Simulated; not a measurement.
# Au (Fm-3m): ballistic conductance, part 2 of 2

Is Au (Fm-3m) a good ballistic conductor?

unnamed code; plane-wave DFT, PBE, JTH PAW files; ballistic transport by layer matching (Landauer), zero bias.

So far, lead conductance per cell (G₀): step 3 (current along the normal of (100)) 0.949.

### Step 6. Figures of merit

This step: plane-wave DFT, PBE, JTH PAW files; ballistic transport by layer matching (Landauer), zero bias; Drude sums at 300 K from the states by energy.

This step gave:

- neutral level: -0.05922 eV from the run's Fermi level
- DOS at the Fermi level: 0.2785 states/eV a cell
- DOS at the Fermi level per atom: 0.2785 states/eV an atom
- plasma energies: 9.018, 9.018, 9.018 eV
- r.m.s. Fermi speed: 1372368 m/s
- resistivity × relaxation time, principal values: 6.02e-22, 6.02e-22, 6.02e-22 Ω m s
- resistivity × relaxation time: 6.02e-22 Ω m s

Conductivity over relaxation time, 300 K, Cartesian axes of the cell (S/(m s)):

```
1662099999999999868928                      0                      0
                     0 1662099999999999868928                      0
                     0                      0 1662099999999999868928
```

Table of density of states, thermal kernel of 300 K by energy, zero at the neutral level; read off at these points:

energy (eV), density of states, thermal kernel of 300 K (states/eV a cell) and a bar from the least value:
```
    -1.50      0.281 #############################
    -1.40      0.279 #########################
    -1.35      0.279 ########################
    -1.25      0.278 #######################
    -1.20      0.278 ########################
    -1.10      0.279 ##########################
    -1.00      0.281 ##############################
    -0.95      0.282 ##############################
    -0.85      0.282 ##############################
    -0.75      0.281 #############################
    -0.70      0.281 #############################
    -0.60      0.281 #############################
    -0.55      0.281 ############################
    -0.45      0.281 ############################
    -0.35      0.280 ###########################
    -0.30      0.280 ###########################
    -0.20      0.280 ##########################
    -0.10      0.279 #########################
    -0.05      0.279 #########################
     0.00      0.279 ########################
     0.05      0.278 #######################
     0.10      0.278 #######################
     0.20      0.277 ######################
     0.30      0.277 #####################
     0.35      0.276 ####################
     0.45      0.276 ###################
     0.55      0.275 ##################
     0.60      0.275 #################
     0.70      0.275 ################
     0.75      0.274 ################
     0.85      0.275 ################
     0.95      0.276 ###################
     1.00      0.277 ####################
     1.10      0.275 ##################
     1.20      0.273 ##############
     1.25      0.272 ############
     1.35      0.270 #######
     1.40      0.269 #####
     1.50      0.266
```

Squared plasma energy, xx = yy = zz against chemical potential, zero at the neutral level:

```
chemical potential (eV)  squared plasma energy, xx = yy = zz (eV²)
                  -1.50                                       47.3
                  -1.40                                       49.9
                  -1.35                                       51.2
                  -1.25                                       53.8
                  -1.20                                       55.1
                  -1.10                                       57.7
                  -1.00                                       60.3
                  -0.95                                       61.5
                  -0.85                                       64.0
                  -0.75                                       66.3
                  -0.70                                       67.5
                  -0.60                                       69.7
                  -0.55                                       70.8
                  -0.45                                       72.9
                  -0.35                                       74.9
                  -0.30                                       75.9
                  -0.20                                       77.8
                  -0.10                                       79.6
                  -0.05                                       80.5
                   0.00                                       81.3
                   0.05                                       82.2
                   0.10                                       83.0
                   0.20                                       84.6
                   0.30                                       86.1
                   0.35                                       86.8
                   0.45                                       88.2
                   0.55                                       89.6
                   0.60                                       90.2
                   0.70                                       91.4
                   0.75                                       92.0
                   0.85                                       93.0
                   0.95                                       94.0
                   1.00                                       94.4
                   1.10                                       95.2
                   1.20                                       95.9
                   1.25                                       96.2
                   1.35                                       96.6
                   1.40                                       96.8
                   1.50                                       97.1
```

The last column is rho x lambda for a spherical Fermi surface alone. Sharvin, by row:

```
   run  G per area (S/m²)  0.75 / (G per area) (Ω m²)
hkl100            8.88e14                    8.45e-16
hkl110            9.20e14                    8.15e-16
hkl111            8.46e14                    8.87e-16
```

### Step 7. Summary of results

* Sharvin conductance along the normal of (100): 8.9e14 S/m²
* Sharvin conductance along the normal of (110): 9.2e14 S/m²
* Sharvin conductance along the normal of (111): 8.5e14 S/m²
* DOS at the Fermi level per atom: 0.279 states/eV an atom
* r.m.s. Fermi speed: 1.4e6 m/s
* resistivity × relaxation time: 6.0e-22 Ω m s

Au (Fm-3m) conducts ballistically at 0.85 to 0.92×10¹⁵ S/m², near copper's free-electron value, G0 k_F²/4π = 1.14×10¹⁵ S/m² for k_F = 1.36 Å⁻¹. The mean over these directions is 0.88×10¹⁵ S/m²; for a spherical Fermi surface 3/(4 G/A) would give ρλ = 8.5×10⁻¹⁶ Ω m², and narrow wires want a small ρλ. The best direction conducts 8.8 % more than the worst, well beyond the error estimate of up to 3.7 % for each. With the measured resistivity, 2.271 µΩ cm at 300 K (CRC Handbook of Chemistry and Physics, 84th ed., 2003, Electrical Resistivity of Pure Metals), ρτ gives a relaxation time of 26 fs and a mean free path near 36 nm. A ballistic conductance counts channels; it says nothing of how often electrons scatter. Spin-orbit coupling is left out, which matters for Au. 1 further run is left out: refused by the program, or repeats without effect or without named leads.

Measured cost of this study's runs, whether or not they are used above (PBE, Au, cutoff 750 eV), all on 2 threads of Intel Xeon Platinum 8488C (Sapphire Rapids), shared host:

| run | atoms | k-mesh | wall time |
| --- | --- | --- | --- |
| SCF, DOS and states by energy | 1 | 17×17×17 | 79 s |
| SCF and transmission | 2 | 14×14×10 | 1.8 min |
| SCF and transmission | 2 | 14×10×14 | 4.6 min |
| SCF and transmission | 3 | 16×16×6 | 2 min |

[Logs are printed without paths, hosts, clocks, repeated set-up lines and the standing remarks that a program may print on its own settings, such as how far it seeks lower states.]

[Hosts, paths, dates, database ids (printed as entryN), source tags and the programs' standing remarks are cut or masked in the printed files.]
